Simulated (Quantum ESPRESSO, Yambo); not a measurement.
# FeS2 (Marcasite): G0W0 in Yambo against the screening cutoff, part 2 of 2

How does the gap of FeS2 (Marcasite) converge in the screening cutoff?

Yambo 5.3.0; PBE and many-body steps on it, plane waves. Known limits of the many-body steps: not at the basis limit; no spin polarisation; d states lean on the start; coarse k mesh.

So far. Step 2 (2 Ha): The gap on the mesh goes from 0.82 eV to 0.66 eV, a correction of −0.17 eV. Step 3 (3 Ha): Against the run before, the gap moves by −0.150 eV.

### 4. 6 Ha

Level of this step: G0W0 on PBE, plane waves, norm-conserving pseudopotentials (Yambo).

File gw9.in:

```
HF_and_locXC
gw0
dyson
ppa
em1d
rim_cut
RandQpts= 1000000
RandGvec= 1 RL
EXXRLvcs= 82 Ry
VXCRLvcs= 328 Ry
Chimod= "HARTREE"
% BndsRnXp
 1 | 114 |
%
NGsBlkXp= 12 Ry
% LongDrXp
 1 | 1 | 1 |
%
% GbndRnge
 1 | 114 |
%
DysSolver= "n"
ExtendOut
PPAPntXp= 27.21138 eV
% QPkrange
 8 | 8 | 27 | 30 |
 6 | 6 | 27 | 30 |
 1 | 1 | 27 | 30 |
%
```

Run with:

```console
> OMP_NUM_THREADS=2 mpirun -n 2 yambo -F gw9.in -J gw9 -C gw9 > gw9.log
```

Log:

```text
 Yambo, version 5.3.0

 [02] CORE Variables Setup
 =========================

  [... cell, symmetries and grids as in the set-up ...]

  [02.05] Energies & Occupations
  ==============================

  [X] === General ===
  [X] Electronic Temperature                        :  0.000000  0.000000 [eV K]
  [X] Bosonic    Temperature                        :  0.000000  0.000000 [eV K]
  [X] Finite Temperature mode                       : no
  [X] El. density                                   :  0.68588E+24 [cm-3]
[...]
QP @ state[ 2 ] b range                          :  27  30
   QP @ state[ 3 ] K range                          :   8   8
   QP @ state[ 3 ] b range                          :  27  30
   GF energies kind                                 : Perdew, Burke & Ernzerhof(X)+Perdew, Burke & Ernzerhof(C)
   GF WF`s kind                                     : Perdew, Burke & Ernzerhof(X)+Perdew, Burke & Ernzerhof(C)
   Xs energies kind                                 : Perdew, Burke & Ernzerhof(X)+Perdew, Burke & Ernzerhof(C)
   Xs WF`s kind                                     : Perdew, Burke & Ernzerhof(X)+Perdew, Burke & Ernzerhof(C)

 [11] Game Over & Game summary
```

Numbers from this step:

```
G0W0 gap on the points computed              : 0.3373 eV
starting gap on the mesh                     : 0.8232 eV
k of the valence top                         : 0.25, 0, 0.25
k of the conduction bottom                   : 0, 0, 0
least direct G0W0 gap on the computed points : 0.6857 eV
```

Against the run before, the gap moves by −0.168 eV.

### 5. 7.5 Ha

gw10.in, as its differences from gw9.in of step 4:

```diff
@@ -14,3 +14,3 @@
 %
-NGsBlkXp= 12 Ry
+NGsBlkXp= 15 Ry
 % LongDrXp
```

Run with:

```console
> OMP_NUM_THREADS=2 mpirun -n 2 yambo -F gw10.in -J gw10 -C gw10 > gw10.log
```

Log:

```text
 Yambo, version 5.3.0

 [02] CORE Variables Setup
 =========================

  [... cell, symmetries and grids as in the set-up ...]

  [02.05] Energies & Occupations
  ==============================

  [X] === General ===
  [X] Electronic Temperature                        :  0.000000  0.000000 [eV K]
  [X] Bosonic    Temperature                        :  0.000000  0.000000 [eV K]
  [X] Finite Temperature mode                       : no
  [X] El. density                                   :  0.68588E+24 [cm-3]
[...]
QP @ state[ 2 ] b range                          :  27  30
   QP @ state[ 3 ] K range                          :   8   8
   QP @ state[ 3 ] b range                          :  27  30
   GF energies kind                                 : Perdew, Burke & Ernzerhof(X)+Perdew, Burke & Ernzerhof(C)
   GF WF`s kind                                     : Perdew, Burke & Ernzerhof(X)+Perdew, Burke & Ernzerhof(C)
   Xs energies kind                                 : Perdew, Burke & Ernzerhof(X)+Perdew, Burke & Ernzerhof(C)
   Xs WF`s kind                                     : Perdew, Burke & Ernzerhof(X)+Perdew, Burke & Ernzerhof(C)

 [11] Game Over & Game summary
```

This step gave:

```
G0W0 gap on the points computed              : 0.2990 eV
starting gap on the mesh                     : 0.8232 eV
k of the valence top                         : 0.25, 0, 0.25
k of the conduction bottom                   : 0, 0, 0
least direct G0W0 gap on the computed points : 0.6443 eV
```

Against the run before, the gap moves by −0.038 eV.

### 6. 9.5 Ha

gw11.in, as its differences from gw10.in of step 5:

```diff
@@ -14,3 +14,3 @@
 %
-NGsBlkXp= 15 Ry
+NGsBlkXp= 19 Ry
 % LongDrXp
```

Run with:

```console
> OMP_NUM_THREADS=2 mpirun -n 2 yambo -F gw11.in -J gw11 -C gw11 > gw11.log
```

Log:

```text
 Yambo, version 5.3.0

 [02] CORE Variables Setup
 =========================

  [... cell, symmetries and grids as in the set-up ...]

  [02.05] Energies & Occupations
  ==============================

  [X] === General ===
  [X] Electronic Temperature                        :  0.000000  0.000000 [eV K]
  [X] Bosonic    Temperature                        :  0.000000  0.000000 [eV K]
  [X] Finite Temperature mode                       : no
  [X] El. density                                   :  0.68588E+24 [cm-3]
[...]
QP @ state[ 2 ] b range                          :  27  30
   QP @ state[ 3 ] K range                          :   8   8
   QP @ state[ 3 ] b range                          :  27  30
   GF energies kind                                 : Perdew, Burke & Ernzerhof(X)+Perdew, Burke & Ernzerhof(C)
   GF WF`s kind                                     : Perdew, Burke & Ernzerhof(X)+Perdew, Burke & Ernzerhof(C)
   Xs energies kind                                 : Perdew, Burke & Ernzerhof(X)+Perdew, Burke & Ernzerhof(C)
   Xs WF`s kind                                     : Perdew, Burke & Ernzerhof(X)+Perdew, Burke & Ernzerhof(C)

 [11] Game Over & Game summary
```

This step gave:

- G0W0 gap on the points computed: 0.2703 eV
- starting gap on the mesh: 0.8232 eV
- k of the valence top: 0.25, 0, 0.25
- k of the conduction bottom: 0, 0, 0
- least direct G0W0 gap on the computed points: 0.6113 eV

Against the run before, the gap moves by −0.029 eV.

### 7. The runs together

```csv
run,mesh,bands,screening cutoff (eV),DFT gap (eV),gap on the mesh (eV),direct (eV)
2 Ha,4×2×4,114,54.4,0.823,0.656,0.886
3 Ha,4×2×4,114,81.6,0.823,0.506,0.811
6 Ha,4×2×4,114,163.3,0.823,0.337,0.686
7.5 Ha,4×2×4,114,204.1,0.823,0.299,0.644
9.5 Ha,4×2×4,114,258.5,0.823,0.270,0.611
```

### 8. Results

| Quantity | Value |
| --- | --- |
| 2 Ha | 0.656 eV |
| 3 Ha | 0.506 eV |
| 6 Ha | 0.337 eV |
| 7.5 Ha | 0.299 eV |
| 9.5 Ha | 0.270 eV |
| known limits | not at the basis limit; no spin polarisation; d states lean on the start; coarse k mesh |

**Reading.** The setting moved: screening cutoff. From 2 Ha to 9.5 Ha the gap moves by −0.39 eV. The last step still moves it by −0.029 eV. Bands and screening cutoff are coupled, so a series along one setting does not show full convergence. Bands and cutoff are finite, so the gap is not at the basis limit. The miss can reach some tenths of an eV and take either sign; the mesh is an error of its own. In the G0W0 runs levels were corrected at 3 k points alone, so a gap called «on the mesh» is the least over those, and an edge elsewhere would be missed. The 4×2×4 mesh is coarse for this cell, which bears on the long-range parts of exchange and screening. The runs have no spin polarisation. For a closed low-spin shell that is the natural state; where a d or f shell is open it is a constraint, and the gap is then not the crystal's own. With d states at the gap, one-shot GW leans hard on its start.

[Paths, hosts, dates, memory and timing lines, banners, echoed tables and standing remarks are left out of the program output.]

[Logs are printed without paths, hosts, clocks, repeated set-up lines and the standing remarks that a program may print on its own settings, such as how far it seeks lower states.]

[Runs of the session that timed out or met a known fault of the program may be left out.]

[Hosts, paths, dates, database ids (printed as entryN), source tags and the programs' standing remarks are cut or masked in the printed files.]

[This study's Quantum ESPRESSO runs used version 7.5.]
